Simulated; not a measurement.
# O_i (void) (0) in a 126-atom cell of Si3N4 (P6_3/m), part 2 of 2

Wanted: the geometry of O_i (void) at charge 0 in Si3N4 (P6_3/m), and the states that it brings. We take a cell of 126 host atoms with 1 O put in.

Plane-wave PAW DFT, PBEsol; relaxation and single points of a defect supercell.

So far. Step 2 (Geometry, PBEsol): Among the atoms that came to bonding distance: Si102–O127 1.80 Å (from 2.79); N121–O127 1.50 Å (from 2.52).

**3. Single point on the relaxed structure**

Level of this step: plane-wave PAW DFT, PBEsol; single point of a neutral defect supercell on the structure relaxed with PBEsol; PAW set soft_1.

Defect states can disperse in a cell of this size, so the energy is taken again at a 2×2×2 shifted mesh, on the relaxed structure. This run also reports how far each state near the gap is spread.

The sampling is now a 2×2×2 shifted mesh.

Input file q0.point/input.yaml:

```yaml
crystal:
  checkpoint: "../q0.relax_smeared.run"
  host: checkpoint
basis:
  ecutwfc: 420
  xc_grid: 2
hamiltonian:
  xc: pbesol
  pseudopotentials: { kind: paw, paw: { folder: soft_1 }, xc_functional: pbe }
kpoints:
  mp_grid: { grid: [2, 2, 2], shift: [0.5, 0.5, 0.5] }
scf:
  occupations: { method: fermi_dirac, width: 0.01 }
  max_iter: 100
output:
  forces: true
  eigenvalues: true
  charged_corrections:
    epsilon: [4.29, 4.29, 4.37]
    static_epsilon: [8.29, 8.29, 8.25]
    defect_position: [0.0, 1.0, 0.666667]
  eigenstates: { localisation: true }
  populations: true
  band_densities: [{ bands: [v1, v1] }, { bands: [c1, c1] }]
  write_density: true
  write_potential: true
  volumetric_format: npy
checkpoint:
  read: "../q0.relax_smeared.run"
  write: "../q0.point.run"
  compress: false
  write_wavefunctions: false
  write_every: 100000
```

Run with:

```bash
$ dft run input.yaml --threads 4 --pin off --max-ram 15073MiB --backend cpu --events-out ev --progress --plain --runs-dir out
```

Numbers of over 12 decimals in the logs are rounded to 6 here.

What it wrote:

```text
[...]
crystal.checkpoint: the structure is that of <dir>, a `relax` run, at its step 20: its result, under pbesol at a charge of 0 e; 127 atoms read, 0 with a starting moment; crystal.structure_sha256 for this input is
[...]
Crystal: 127 atoms, lattice volume = 1318.628 Å³
Basis set: ecut = 420 eV, 25805 PW (Γ), exchange–correlation on 180×180×120 points (8 copies of the dense FFT grid, shifted against one another)
Bands: 418, of which v1, the nominal top of the filled ones, is band 291 counted from 1 (290 counted from 0)
Symmetry: 1 space group operations
[...]
k-points: 4 of 8 (time reversal used)
[...]
Stability of the state it starts from, as read at its close in the unpolarized treatment: not read negative (Ritz values of 1 − χ₀K, real part plus size of imaginary part, from 1.1 to 1.6, by its mixing steps under no symmetry)
[...]
iter 1 solved again at ethr=4.32e-8 eV; its pass at ethr=3.10e-3 eV (dr2=2.51e-4 eV) is discarded
[...]
SCF iter   4: F=-61521.274020 eV  HF=-61521.274020 eV  |F-HF|=1.30e-8  |Δ(HF+E_count)|=   3.38e-8  Δρ=1.07e-6  dr2=2.01e-8  ethr=1.72e-11  ⟨swp⟩=14.2  Hψ=11408  notcnv=0
SCF 1 converged in 4 iterations: F = -61521.274020 eV  dr2 = 2.01e-8
[...]
SCF converged after 4 iterations
Free energy (F): -61521.274020 eV
[...]
Internal energy: -61521.274020 eV  (E = F + TS)
E sigma→0 (E₀):  -61521.274020 eV
Fermi energy:    10.118354 eV
[...]
--- Forces (eV/Å), atoms counted from 1 ---
  atom   1  Si     0.00055462    -0.00264976    -0.00109924
  atom   2  Si    -0.00020857    -0.00286687    -0.00071961
  [... 66 atoms left out ...]
  atom  69  N     -0.00149183     0.00048783     0.00046005
  [... 6 atoms left out ...]
  atom  76  N     -0.00043135     0.00597579    -0.00130220
  [... 7 atoms left out ...]
  atom  84  N      0.00066525     0.00200414     0.00028067
  [... 3 atoms left out ...]
  atom  88  Si     0.00835802    -0.00363853     0.00215329
  [... 4 atoms left out ...]
  atom  93  Si    -0.00048068     0.00308944     0.00122043
  [... 8 atoms left out ...]
  atom 102  Si    -0.00276599    -0.00494838     0.00364792
  [... 9 atoms left out ...]
  atom 112  N     -0.00105601     0.00259694     0.00013969
  [... 4 atoms left out ...]
  atom 117  N      0.00367350     0.00311189    -0.00105519
  [... 3 atoms left out ...]
  atom 121  N     -0.00312791     0.00620723     0.00513890
  [... 5 atoms left out ...]
  atom 127  O      0.00471459    -0.00458655    -0.00549155
  max |Σ_I F_I| component: 5.15e-5 eV/Å
--- Band table (eV) ---
[...]
[... further k-points left out ...]
--- Löwdin populations: 127 sites ---
  site symbol       q [e]
     0     Si      2.6436
     1     Si      2.6462
  [... 66 atoms left out ...]
    68      N      5.8990
  [... 6 atoms left out ...]
    75      N      5.8937
  [... 7 atoms left out ...]
    83      N      5.8937
  [... 3 atoms left out ...]
    87     Si      2.6395
  [... 4 atoms left out ...]
    92     Si      2.6439
  [... 8 atoms left out ...]
   101     Si      2.6131
  [... 9 atoms left out ...]
   111      N      5.8954
  [... 4 atoms left out ...]
   116      N      5.8914
  [... 3 atoms left out ...]
   120      N      5.4846
  [... 5 atoms left out ...]
   126      O      6.4948
  spilling = 0.014064 (of n_electrons = 582.000000)
--- Band densities, each state counted as filled ---
  window                                       electrons  max residual (eV)  cut levels
  bands: [v1, v1]                               2.000000             2.1e-9           0
  bands: [c1, c1]                               2.000000             8.3e-5           0
```

The job ended after 4 min (4 threads of Arm Neoverse V1, shared host; peak memory 8.9 GiB).

Under PBEsol at a 2×2×2 shifted mesh the largest force component on this structure is 0.01 eV/Å.

From eigenstates.tsv, first k-point; energies on the run's zero. The participation number counts the atoms that a state is spread over, of 127; bands count from 0.

```csv
spin,band,energy (eV),occupation,participation,largest share on,share
both,285,7.699,2.00,47.9,O127,0.07
both,286,7.758,2.00,43.1,O127,0.07
both,287,7.834,2.00,36.2,O127,0.08
both,288,7.885,2.00,36.6,N106,0.09
both,289,7.931,2.00,46.6,N84,0.06
both,290,7.985,2.00,37.1,N64,0.07
both,291,12.170,0.00,6.2,O127,0.30
both,292,12.677,0.00,73.0,Si10,0.05
both,293,12.753,0.00,111.2,Si85,0.02
both,294,12.770,0.00,106.5,Si2,0.02
both,295,12.935,0.00,47.9,Si52,0.06
```

Under PBEsol at the first k-point of a 2×2×2 shifted mesh, the highest filled state is spread over 37 of 127 atoms, and the lowest empty one, 4.19 eV above it, is spread over 6 of 127 atoms.

Valence electrons by atom (Löwdin), nearest atoms first, with the excess over far atoms of the same element, which can also hold differences between inequivalent host sites (the log counts sites from 0):

```csv
atom,distance from the centre (Å),electrons,excess
O127,1.20,6.495,-
N121,2.50,5.485,-0.419
N69,2.52,5.899,-0.004
N117,2.52,5.891,-0.012
N112,2.53,5.895,-0.008
N76,2.57,5.894,-0.009
Si102,2.69,2.613,-0.031
N84,2.69,5.894,-0.009
```

Smooth density of the highest filled band in the bc plane at fractional x = 0.000, through the centre, with atoms of Si and N and O within 0.45 Å of it.

Values in units of 1e-2 Å⁻³, 13 rows by 16 columns, each cell a mean:
```
0.0 0.0 0.1 0.1 0.3 0.8 0.2 0.0 0.0 0.1 2.4 0.8 0.0 0.0 0.0 0.0
0.2 0.3 0.1 0.0 0.4 0.9 0.2 0.0 0.0 0.1 2.3 0.8 0.0 0.0 0.0 0.0
0.6 2.0 0.1 0.1 1.3 7.1 0.4 0.0 0.0 0.0 0.4 0.2 0.0 0.0 0.0 0.0
0.5 2.1 0.1 0.1 1.0 6.6 0.3 0.0 0.0 0.0 0.2 0.1 0.0 0.0 0.0 0.0
0.3 0.5 0.1 0.1 0.6 1.9 0.3 0.0 0.0 0.1 2.2 0.8 0.1 0.0 0.0 0.0
0.0 0.0 0.1 0.0 0.2 0.4 0.1 0.0 0.0 0.0 2.2 0.6 0.0 0.0 0.0 0.0
0.0 0.0 0.0 0.1 1.2 6.8 0.7 0.0 0.0 0.1 1.0 0.5 0.0 0.0 0.0 0.0
0.0 0.0 0.0 0.0 0.7 8.6 0.5 0.0 0.0 0.0 0.1 0.1 0.0 0.0 0.0 0.0
0.0 0.0 0.0 0.1 1.0 5.8 0.8 0.0 0.0 0.1 1.6 0.7 0.1 0.0 0.0 0.0
0.0 0.0 0.0 0.0 0.1 0.3 0.1 0.0 0.0 0.0 2.8 0.8 0.0 0.0 0.0 0.0
0.0 0.0 0.0 0.0 0.7 3.4 0.6 0.0 0.0 0.1 2.4 1.0 0.1 0.0 0.0 0.0
0.0 0.0 0.0 0.0 0.8 8.7 0.6 0.0 0.0 0.0 0.2 0.1 0.0 0.0 0.0 0.0
0.0 0.0 0.0 0.1 1.3 8.8 0.7 0.0 0.0 0.1 0.5 0.3 0.0 0.0 0.0 0.0
```
Columns run along b (13.2 Å), rows up along c (8.7 Å). Atoms in or near the plane, at fractional coordinates: Si at (0.81, 0.25), Si at (0.19, 0.08), N at (0.67, 0.25), N at (0.33, 0.08), Si at (0.81, 0.58), Si at (0.19, 0.42), N at (0.67, 0.58), N at (0.33, 0.41), Si at (0.81, 0.92), Si at (0.18, 0.75), N at (0.67, 0.92), N at (0.33, 0.75), O at (0.08, 0.75).

Smooth density of the lowest empty band in the bc plane at fractional x = 0.000, through the centre, with atoms of Si and N and O within 0.45 Å of it.

Values in Å⁻³, 13 rows by 16 columns, each cell a mean:
```
0.00 0.00 0.00 0.00 0.00 0.00 0.00 0.00 0.00 0.00 0.00 0.00 0.00 0.00 0.00 0.00
0.01 0.00 0.00 0.01 0.00 0.00 0.00 0.00 0.00 0.00 0.00 0.00 0.00 0.00 0.00 0.00
0.13 0.06 0.01 0.02 0.00 0.00 0.00 0.00 0.00 0.00 0.00 0.00 0.00 0.00 0.00 0.01
0.20 0.10 0.01 0.02 0.00 0.00 0.00 0.00 0.00 0.00 0.00 0.00 0.00 0.00 0.00 0.02
0.02 0.00 0.00 0.01 0.00 0.00 0.00 0.00 0.00 0.00 0.00 0.00 0.00 0.00 0.00 0.01
0.00 0.00 0.00 0.00 0.00 0.00 0.00 0.00 0.00 0.00 0.00 0.00 0.00 0.00 0.00 0.00
0.00 0.00 0.00 0.00 0.00 0.00 0.00 0.00 0.00 0.00 0.00 0.00 0.00 0.00 0.00 0.00
0.00 0.00 0.00 0.00 0.00 0.00 0.00 0.00 0.00 0.00 0.00 0.00 0.00 0.00 0.00 0.00
0.00 0.00 0.00 0.00 0.00 0.00 0.00 0.00 0.00 0.00 0.00 0.00 0.00 0.00 0.00 0.00
0.00 0.00 0.00 0.00 0.00 0.00 0.00 0.00 0.00 0.00 0.00 0.00 0.00 0.00 0.00 0.00
0.00 0.00 0.00 0.00 0.00 0.00 0.00 0.00 0.00 0.00 0.00 0.00 0.00 0.00 0.00 0.00
0.00 0.00 0.00 0.00 0.00 0.00 0.00 0.00 0.00 0.00 0.00 0.00 0.00 0.00 0.00 0.00
0.00 0.00 0.00 0.00 0.00 0.00 0.00 0.00 0.00 0.00 0.00 0.00 0.00 0.00 0.00 0.00
```
Columns run along b (13.2 Å), rows up along c (8.7 Å). Atoms in or near the plane, at fractional coordinates: Si at (0.81, 0.25), Si at (0.19, 0.08), N at (0.67, 0.25), N at (0.33, 0.08), Si at (0.81, 0.58), Si at (0.19, 0.42), N at (0.67, 0.58), N at (0.33, 0.41), Si at (0.81, 0.92), Si at (0.18, 0.75), N at (0.67, 0.92), N at (0.33, 0.75), O at (0.08, 0.75).

Valence density in the bc plane at fractional x = 0.000, through the centre, with atoms of Si and N and O within 0.45 Å of it. It is the smooth field of the valence electrons, not physical close to the nuclei.

Values in e/Å³, 13 rows by 16 columns, each cell a mean:
```
0.0 0.1 0.2 0.2 0.2 0.2 0.1 0.1 0.1 0.4 2.5 1.6 0.3 0.3 0.1 0.0
0.1 0.2 0.2 0.2 0.2 0.3 0.1 0.1 0.1 0.3 2.2 1.5 0.3 0.3 0.1 0.0
0.9 2.0 0.5 0.3 1.1 2.3 0.5 0.1 0.1 0.1 0.3 0.3 0.2 0.3 0.1 0.0
1.1 2.7 0.5 0.3 1.3 2.8 0.6 0.1 0.1 0.1 0.2 0.2 0.2 0.3 0.1 0.1
0.2 0.4 0.3 0.2 0.3 0.5 0.2 0.1 0.1 0.3 1.7 1.1 0.3 0.3 0.1 0.0
0.0 0.1 0.2 0.2 0.1 0.2 0.1 0.1 0.1 0.4 2.8 1.9 0.3 0.3 0.1 0.0
0.0 0.1 0.3 0.3 0.6 1.4 0.4 0.1 0.1 0.2 0.7 0.5 0.3 0.3 0.1 0.0
0.0 0.1 0.3 0.2 1.3 3.3 0.8 0.1 0.1 0.1 0.1 0.1 0.2 0.3 0.1 0.0
0.0 0.1 0.3 0.3 0.5 1.2 0.3 0.1 0.1 0.2 0.9 0.6 0.3 0.3 0.1 0.0
0.0 0.1 0.3 0.2 0.1 0.1 0.1 0.1 0.1 0.4 2.9 2.0 0.3 0.3 0.1 0.0
0.0 0.1 0.3 0.3 0.4 0.7 0.2 0.1 0.1 0.2 1.4 0.9 0.3 0.3 0.1 0.0
0.0 0.1 0.3 0.2 1.2 3.1 0.8 0.1 0.1 0.1 0.2 0.1 0.2 0.3 0.1 0.0
0.0 0.1 0.3 0.3 0.8 2.0 0.5 0.1 0.1 0.1 0.4 0.3 0.2 0.3 0.1 0.0
```
Columns run along b (13.2 Å), rows up along c (8.7 Å). Atoms in or near the plane, at fractional coordinates: Si at (0.81, 0.25), Si at (0.19, 0.08), N at (0.67, 0.25), N at (0.33, 0.08), Si at (0.81, 0.58), Si at (0.19, 0.42), N at (0.67, 0.58), N at (0.33, 0.41), Si at (0.81, 0.92), Si at (0.18, 0.75), N at (0.67, 0.92), N at (0.33, 0.75), O at (0.08, 0.75).

**4. Summary of results**

| Quantity | Value |
| --- | --- |
| charge | 0 |
| total moment | none, the run has no spin polarisation |
| energy gained in the first finished relaxation of this state as set up | 7.12 eV, from the start as set up |
| largest displacement from the places given at the start | 1.19 Å |
| neighbours of O127 | N 1.50, Si 1.80, N 2.54, N 2.54, Si 2.54, Si 2.55 Å |
| highest filled state at the first k-point | spread over 37 of 127 atoms |
| lowest empty state at the first k-point | 4.19 eV above it, spread over 6 of 127 atoms |

**Reading.** At charge 0 the cell relaxes by 7.12 eV from its start (a figure that depends in part on that start) in its first finished relaxation; after the last one (PBEsol) atoms stand up to 1.19 Å from the places given at the start; at the first k-point the highest filled state is spread over 37 of 127 atoms and the lowest empty one lies 4.19 eV above it. place-levels (PBEsol) holds charge 0 at 0 μB (lowest) and 2 μB (1.48 eV over the lowest), and puts (0/−1) at 1.71 eV (no change of the lowest state) above the valence top, with a gap of 4.19 eV. The energy fell by 7.117 eV from the randomly displaced start; against the sites as typed, O127 ends farthest off, by 1.19 Å, once the mean shift is taken out. O127 ends 1.20 Å from where it was put, so the defect's name tells the start alone. Fixed occupations did not converge here, and a width of 0.01 eV did. What this leaves open: the images are only 8.7 Å apart; PBEsol makes the gap too small and tends to spread out bound carriers.

[Logs are printed without paths, hosts, clocks, repeated set-up lines and the standing remarks that a program may print on its own settings, such as how far it seeks lower states.]

[Hosts, paths, dates, database ids (printed as entryN), source tags and the programs' standing remarks are cut or masked in the printed files.]

[A defect's name tells the site on which it was built; relaxed atoms can leave that site.]

[For some hosts the program warned that the k-mesh of the response run may be too coarse for force constants and the static dielectric constant; such warnings are not shown here.]
